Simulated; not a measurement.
# V_N (site 1) (0) in a 120-atom cell of Be3N2 (P6_3/mmc)

Aim: the structure, spin and electronic states of V_N (site 1) in Be3N2 (P6_3/mmc) with charge 0. The model is a cell of 120 host atoms with 1 N taken out.

Calculated with an electronic-structure code; plane-wave PAW DFT, PBEsol and r2SCAN; relaxation and single points of a defect supercell.

Most raw output is cut from this account.

**1. The structure**

The cell holds 119 atoms: 72 Be and 47 N. Its edges and angles: a = 9.829 Å, b = 9.829 Å, c = 9.710 Å, α = 90.0°, β = 90.0°, γ = 120.0°. It derives from Be3N2 (space group P6_3/mmc). Nearest the centre at fractional (0.500, 0.500, 0.500): Be42 at 1.81 Å, Be95 at 1.81 Å, Be94 at 1.81 Å, Be70 at 1.81 Å, Be101 at 1.81 Å, Be6 at 1.81 Å, Be103 at 2.43 Å, Be106 at 2.43 Å.

Known beforehand: the electronic dielectric constant, (4.54, 4.54, 5.47), and the static one, (11.71, 11.71, 32.82), from a response run on this crystal (DFPT, PBEsol) at that run's own cell.

The cell's shortest repeat is 9.7 Å.

The total moment is held at 1 μB.

**2. Relaxing the atoms, PBEsol**

Each atom starts 0.05 Å or so off its site in a random direction: a symmetric start keeps its symmetry, and would miss off-centre moves and Jahn–Teller distortions. Forces are taken at one point at (¼, ¼, ¼). The electron count is odd, so at least one spin is unpaired; this run locks the moment at 1 μB.

File q0_M1.relax/input.yaml:

```yaml
crystal:
  lattice:
    - [4.25594168, 2.45716908, 0.0]
    - [-4.25594168, 2.45716908, 0.0]
    - [0.0, 0.0, 9.71005664]
  atoms:
    - { symbol: Be, position: [0.0, 0.66666667, 0.07824696] }
    - { symbol: Be, position: [0.33333333, 0.33333333, 0.07824696] }
    - { symbol: Be, position: [0.66666667, 0.0, 0.07824696] }
    - { symbol: Be, position: [0.0, 0.33333333, 0.57824696] }
    - { symbol: Be, position: [0.33333333, 0.0, 0.57824696] }
    - { symbol: Be, position: [0.66666667, 0.66666667, 0.57824696] }
    - { symbol: Be, position: [0.0, 0.33333333, 0.92175304] }
    - { symbol: Be, position: [0.33333333, 0.0, 0.92175304] }
    - { symbol: Be, position: [0.66666667, 0.66666667, 0.92175304] }
    - { symbol: Be, position: [0.0, 0.66666667, 0.42175304] }
    - { symbol: Be, position: [0.33333333, 0.33333333, 0.42175304] }
    - { symbol: Be, position: [0.66666667, 0.0, 0.42175304] }
    - { symbol: Be, position: [0.0, 0.0, 0.25] }
    - { symbol: Be, position: [0.33333333, 0.66666667, 0.25] }
    - { symbol: Be, position: [0.66666667, 0.33333333, 0.25] }
    - { symbol: Be, position: [0.0, 0.0, 0.75] }
    - { symbol: Be, position: [0.33333333, 0.66666667, 0.75] }
    - { symbol: Be, position: [0.66666667, 0.33333333, 0.75] }
    - { symbol: "N", position: [0.0, 0.0, 0.0] }
    - { symbol: "N", position: [0.33333333, 0.66666667, 0.0] }
    - { symbol: "N", position: [0.66666667, 0.33333333, 0.0] }
    - { symbol: "N", position: [0.0, 0.0, 0.5] }
    - { symbol: "N", position: [0.33333333, 0.66666667, 0.5] }
    - { symbol: "N", position: [0.66666667, 0.33333333, 0.5] }
    - { symbol: "N", position: [0.0, 0.66666667, 0.25] }
    - { symbol: "N", position: [0.33333333, 0.33333333, 0.25] }
    - { symbol: "N", position: [0.66666667, 0.0, 0.25] }
    - { symbol: "N", position: [0.0, 0.33333333, 0.75] }
    - { symbol: "N", position: [0.33333333, 0.0, 0.75] }
    - { symbol: "N", position: [0.66666667, 0.66666667, 0.75] }
  supercell: [2, 2, 1]
  defects: [{ vacancy: 111 }]
basis:
  ecutwfc: 420
  xc_grid: 2
hamiltonian:
  xc: pbesol
kpoints:
  mp_grid: { grid: [1, 1, 1], shift: [0.25, 0.25, 0.25] }
magnetization:
  spin_polarized: true
  initial_magnetization: 1
  spin_locking: { lock_magnetization: hard }
scf:
  occupations: { method: fixed }
  max_iter: 100
output:
  forces: true
  charged_corrections:
    epsilon: [4.54, 4.54, 5.47]
    static_epsilon: [11.71, 11.71, 32.82]
relax:
  f_tol: 0.02
  max_steps: 80
  random_displacement: { amplitude: 0.05, seed: 2716 }
checkpoint:
  write: "../q0_M1.relax.run"
  compress: false
  write_wavefunctions: true
  write_every: 100000
```

On the command line:

```console
$ dft run input.yaml --threads 4 --pin off --max-ram 7536MiB --backend cpu --events-out ev --progress --plain --runs-dir out
```

It took 5.7 min on 4 threads of Arm Neoverse V1, shared host; peak memory 2.9 GiB.

Step by step:

```
step  energy less that of the first step (eV)  largest force component (eV/Å)
   1                                   0.0000                          1.7709
   2                                  -1.8165                          0.9837
   3                                  -2.7034                          0.2960
   4                                  -2.7674                          0.3666
   5                                  -2.8154                          0.1846
   6                                  -2.8451                          0.2192
   7                                  -2.8750                          0.1588
   8                                  -2.8308                          0.3596
   9                                  -2.8960                          0.1005
  10                                  -2.7568                          0.4257
  11                                  -2.9021                          0.0224
  12                                  -2.9024                          0.0119
```

Relaxation steps 8, 10 were tried and not accepted.

The atoms that moved most (Å, from the sites as typed, ahead of the random displacement, the mean shift of all atoms taken out):

```
 atom      dx      dy      dz  length
Be101  -0.001   0.136   0.040   0.141
  Be6   0.000  -0.133  -0.040   0.139
 Be42   0.011  -0.110  -0.004   0.110
 Be70  -0.010  -0.108  -0.003   0.108
 Be95  -0.011   0.107   0.003   0.108
Be103   0.000  -0.021   0.104   0.106
 Be94   0.010   0.105   0.002   0.106
Be106   0.000   0.021  -0.103   0.105
```

The largest force component ends at 0.0119 eV/Å, within the tolerance of 0.02 eV/Å. The energy fell by 2.90 eV, counted from the randomly displaced start.

Neighbours of the ideal centre at the end:

```
 atom  distance (Å)
 Be70         1.846
 Be42         1.849
 Be95         1.851
 Be94         1.854
  Be6         1.911
Be101         1.916
Be103         2.320
Be106         2.329
```

**3. Single point on the relaxed structure**

Defect states can disperse in a cell of this size, so the energy is taken again at a 2×2×2 shifted mesh, on the relaxed structure. This run also reports how far each state near the gap is spread, and the spin density at the nuclei.

The sampling is now a 2×2×2 shifted mesh.

File q0_M1.point/input.yaml:

```yaml
crystal:
  checkpoint: "../q0_M1.relax.run"
  host: checkpoint
basis:
  ecutwfc: 420
  xc_grid: 2
hamiltonian:
  xc: pbesol
kpoints:
  mp_grid: { grid: [2, 2, 2], shift: [0.5, 0.5, 0.5] }
magnetization:
  spin_polarized: true
  initial_magnetization: 1
  spin_locking: { lock_magnetization: hard }
scf:
  occupations: { method: fermi_dirac, width: 0.01 }
  max_iter: 100
output:
  forces: true
  eigenvalues: true
  charged_corrections:
    epsilon: [4.54, 4.54, 5.47]
    static_epsilon: [11.71, 11.71, 32.82]
    defect_position: [0.5, 0.5, 0.5]
  eigenstates: { localisation: true }
  populations: true
  efg: {}
checkpoint:
  read: "../q0_M1.relax.run"
  write: "../q0_M1.point.run"
  compress: false
  write_wavefunctions: false
  write_every: 100000
```

It took 4.5 min on 4 threads; peak memory 5.2 GiB; 18 min of CPU time.

Under PBEsol at a 2×2×2 shifted mesh the largest force component on this structure is 0.05 eV/Å.

States next to the filling edge at the first k-point, on the run's own zero (eigenstates.tsv). The participation number counts the atoms that a state is spread over, of 119; bands count from 0.

```
spin  band  energy (eV)  occupation  participation  largest share on  share
down   183        7.141        1.00           51.1              N117   0.04
down   184        7.193        1.00           61.1               N26   0.04
down   185        7.213        1.00           67.4               N25   0.02
down   186        7.232        1.00           58.1               N88   0.03
down   187        7.497        1.00           61.9               N26   0.03
down   188        8.124        1.00           22.9              Be94   0.08
down   189       11.429        0.00           24.1             Be101   0.08
down   190       11.888        0.00           22.9               Be6   0.09
down   191       12.022        0.00           27.7              Be94   0.08
down   192       12.215        0.00           84.2             Be108   0.02
down   193       12.219        0.00          107.2              Be96   0.01
  up   184        7.183        1.00           60.6               N26   0.04
  up   185        7.207        1.00           67.7               N53   0.02
  up   186        7.228        1.00           57.7               N88   0.03
  up   187        7.492        1.00           61.7               N26   0.03
  up   188        7.871        1.00           26.2              Be94   0.07
  up   189       10.861        1.00           17.9             Be101   0.10
  up   190       11.765        0.00           21.9               Be6   0.09
  up   191       11.912        0.00           21.3              Be94   0.10
  up   192       12.182        0.00          107.5              Be96   0.01
  up   193       12.201        0.00           85.4             Be107   0.02
  up   194       12.468        0.00           76.8              Be47   0.03
```

Under PBEsol at the first k-point of a 2×2×2 shifted mesh, the highest filled state is spin up, spread over 18 of 119 atoms, and the lowest empty one, 0.57 eV above it, is spin down, spread over 24 of 119 atoms.

Valence electrons by atom (Löwdin), nearest atoms first, with the excess over far atoms of the same element, which can also hold differences between inequivalent host sites (the log counts sites from 0):

```
 atom  distance from the centre (Å)  electrons  excess
 Be70                          1.85      0.670   0.149
 Be42                          1.85      0.670   0.150
 Be95                          1.85      0.671   0.150
 Be94                          1.85      0.670   0.150
  Be6                          1.91      0.657   0.136
Be101                          1.92      0.655   0.135
Be103                          2.32      0.544   0.023
Be106                          2.33      0.544   0.023
```

The atoms' spheres hold 0.31 of the 1 μB, none over 0.03 μB.

Contact couplings A = (2/3) μ0 ge μB gN μN ρs / (2S h), for each element's most abundant magnetic isotope:

```
 atom  isotope  distance from the centre (Å)  contact spin density (e/Å³)  A (MHz)
  Be6      9Be                          1.91                        0.166    -15.5
Be101      9Be                          1.92                        0.166    -15.5
  N23      14N                          2.89                        0.269     12.9
  N24      14N                          2.88                        0.269     12.9
 N112      14N                          2.89                        0.267     12.8
 N113      14N                          2.89                        0.267     12.8
 Be42      9Be                          1.85                        0.127    -11.8
 Be95      9Be                          1.85                        0.127    -11.8
 Be70      9Be                          1.85                        0.126    -11.7
 Be94      9Be                          1.85                        0.125    -11.7
```

**4. Single point, r2SCAN**

r2SCAN on the same structure is run to see how far the result rests on the functional, though not on the errors that semilocal functionals share; the sampling changes too, to one point at (¼, ¼, ¼), so differences hold both changes.

The sampling is now one point at (¼, ¼, ¼).

File q0_M1.r2scan/input.yaml:

```yaml
crystal:
  checkpoint: "../q0_M1.relax.run"
  host: checkpoint
basis:
  ecutwfc: 500
  xc_grid: 2
hamiltonian:
  xc: r2scan
kpoints:
  mp_grid: { grid: [1, 1, 1], shift: [0.25, 0.25, 0.25] }
magnetization:
  spin_polarized: true
  initial_magnetization: 1
  spin_locking: { lock_magnetization: hard }
scf:
  occupations: { method: fermi_dirac, width: 0.01 }
  max_iter: 100
output:
  forces: true
  eigenvalues: true
  charged_corrections:
    epsilon: [4.54, 4.54, 5.47]
    static_epsilon: [11.71, 11.71, 32.82]
    defect_position: [0.5, 0.5, 0.5]
checkpoint:
  write: "../q0_M1.r2scan.run"
  compress: false
  write_wavefunctions: false
  write_every: 100000
```

Run time: 2 min. Hardware: 4 threads; peak memory 3.5 GiB.

Under r2SCAN at one point at (¼, ¼, ¼) the largest force component on this structure is 0.13 eV/Å, so it isn't at rest in these settings. Filled and empty levels lie 1.28 eV apart, against 0.56 eV under PBEsol at the same k-points.

The atoms' spheres hold 0.32 of the 1 μB, none over 0.04 μB.

**5. A variation**

The first relaxation is repeated from another random start, with a change in its input.

File q0_M1.try0/input.yaml:

```yaml
crystal:
  lattice:
    - [4.25594168, 2.45716908, 0.0]
    - [-4.25594168, 2.45716908, 0.0]
    - [0.0, 0.0, 9.71005664]
  atoms:
    - { symbol: Be, position: [0.0, 0.66666667, 0.07824696] }
    - { symbol: Be, position: [0.33333333, 0.33333333, 0.07824696] }
    - { symbol: Be, position: [0.66666667, 0.0, 0.07824696] }
    - { symbol: Be, position: [0.0, 0.33333333, 0.57824696] }
    - { symbol: Be, position: [0.33333333, 0.0, 0.57824696] }
    - { symbol: Be, position: [0.66666667, 0.66666667, 0.57824696] }
    - { symbol: Be, position: [0.0, 0.33333333, 0.92175304] }
    - { symbol: Be, position: [0.33333333, 0.0, 0.92175304] }
    - { symbol: Be, position: [0.66666667, 0.66666667, 0.92175304] }
    - { symbol: Be, position: [0.0, 0.66666667, 0.42175304] }
    - { symbol: Be, position: [0.33333333, 0.33333333, 0.42175304] }
    - { symbol: Be, position: [0.66666667, 0.0, 0.42175304] }
    - { symbol: Be, position: [0.0, 0.0, 0.25] }
    - { symbol: Be, position: [0.33333333, 0.66666667, 0.25] }
    - { symbol: Be, position: [0.66666667, 0.33333333, 0.25] }
    - { symbol: Be, position: [0.0, 0.0, 0.75] }
    - { symbol: Be, position: [0.33333333, 0.66666667, 0.75] }
    - { symbol: Be, position: [0.66666667, 0.33333333, 0.75] }
    - { symbol: "N", position: [0.0, 0.0, 0.0] }
    - { symbol: "N", position: [0.33333333, 0.66666667, 0.0] }
    - { symbol: "N", position: [0.66666667, 0.33333333, 0.0] }
    - { symbol: "N", position: [0.0, 0.0, 0.5] }
    - { symbol: "N", position: [0.33333333, 0.66666667, 0.5] }
    - { symbol: "N", position: [0.66666667, 0.33333333, 0.5] }
    - { symbol: "N", position: [0.0, 0.66666667, 0.25] }
    - { symbol: "N", position: [0.33333333, 0.33333333, 0.25] }
    - { symbol: "N", position: [0.66666667, 0.0, 0.25] }
    - { symbol: "N", position: [0.0, 0.33333333, 0.75] }
    - { symbol: "N", position: [0.33333333, 0.0, 0.75] }
    - { symbol: "N", position: [0.66666667, 0.66666667, 0.75] }
  supercell: [2, 2, 1]
  defects: [{ vacancy: 111 }]
basis:
  ecutwfc: 420
  xc_grid: 2
hamiltonian:
  xc: pbesol
kpoints:
  mp_grid: { grid: [1, 1, 1], shift: [0.25, 0.25, 0.25] }
magnetization:
  spin_polarized: true
  initial_magnetization: 1
  spin_locking: { lock_magnetization: hard }
scf:
  occupations: { method: fixed }
  max_iter: 100
output:
  forces: true
  charged_corrections:
    epsilon: [4.54, 4.54, 5.47]
    static_epsilon: [11.71, 11.71, 32.82]
    defect_position: [0.5, 0.5, 0.5]
relax:
  f_tol: 0.02
  max_steps: 40
  random_displacement: { amplitude: 0.1, seed: 2816 }
```

Elapsed: 5.3 min, on 4 threads; peak memory 2.7 GiB; 21 min of CPU time.

The change under test: another random start. Keys that steer the run, such as step limits, occupations and the start, can differ too, as the input shows.

The steps of the relaxation:

```
step  energy less that of the first step (eV)  largest force component (eV/Å)
   1                                   0.0000                          4.5274
   2                                  -6.9735                          2.2000
   3                                 -10.0239                          0.5732
   4                                  -9.9919                          0.6818
   5                                 -10.1574                          0.0547
   6                                 -10.1604                          0.0403
   7                                 -10.1335                          0.2900
   8                                 -10.1628                          0.0284
   9                                 -10.1394                          0.3158
  10                                 -10.1636                          0.0363
  11                                 -10.1642                          0.0211
  12                                 -10.1643                          0.0116
```

Relaxation steps 4, 7, 9 were tried and not accepted.

The atoms that moved most (Å, from the sites as typed, ahead of the random displacement, the mean shift of all atoms taken out):

```
 atom      dx      dy      dz  length
  Be6   0.001  -0.135  -0.040   0.141
Be101   0.000   0.134   0.040   0.139
 Be42   0.013  -0.108  -0.003   0.109
Be106   0.000   0.021  -0.107   0.109
 Be95  -0.009   0.108   0.002   0.109
 Be70  -0.012  -0.107  -0.002   0.108
 Be94   0.008   0.108   0.002   0.108
Be103   0.000  -0.021   0.103   0.105
```

With the change (another random start) the relaxation ends 0.000 eV below the first, level with it.

From the caveats of place-levels on the PBEsol run of this state at a 2×2×2 shifted mesh, each cut to its opening words:

- charge 0 (1 μB): its displacements don't fall off away from the defect: farther atoms stand 0.014 Å off the host's places

The relaxation ends 85 meV an atom lower than the displaced start, with a largest force component of 0.012 eV/Å.

**6. Summary of results**

```
charge                                                                 : 0
total moment                                                           : 1.00 μB, locked in the input
energy gained in the first finished relaxation of this state as set up : 2.90 eV, from the randomly displaced start
largest displacement from the ideal sites (PBEsol)                     : 0.14 Å
atoms nearest to the centre (PBEsol)                                   : Be 1.85, Be 1.85, Be 1.85, Be 1.85, Be 1.91, Be 1.92 Å
highest filled state at the first k-point                              : spin up, spread over 18 of 119 atoms
lowest empty state at the first k-point                                : 0.57 eV above it, spin down, spread over 24 of 119 atoms
largest contact hyperfine coupling                                     : -15.5 MHz (9Be, Be6)
```

In words: At charge 0 the cell relaxes by 2.90 eV from its start (a figure that depends in part on that start) in its first finished relaxation; after the last one (PBEsol) atoms stand up to 0.14 Å from the ideal sites; at the first k-point the highest filled state is spread over 18 of 119 atoms and the lowest empty one lies 0.57 eV above it. place-levels (PBEsol) holds charge 0 at 1 μB, and puts (+1/0) at 3.34 eV above the valence top, with a gap of 3.25 eV. The energy fell by 2.902 eV from the randomly displaced start; against the sites as typed, Be101 ends farthest off, by 0.14 Å, once the mean shift is taken out. With the change (another random start) the relaxation ends 0.000 eV below the first, level with it. Keep in mind: PBEsol makes the gap too small and tends to spread out bound carriers.

[Logs are printed without paths, hosts, clocks, repeated set-up lines and the standing remarks that a program may print on its own settings, such as how far it seeks lower states.]

[Hosts, paths, dates, database ids (printed as entryN), source tags and the programs' standing remarks are cut or masked in the printed files.]

[A defect's name tells the site on which it was built; relaxed atoms can leave that site.]

[For some hosts the program warned that the k-mesh of the response run may be too coarse for force constants and the static dielectric constant; such warnings are not shown here.]
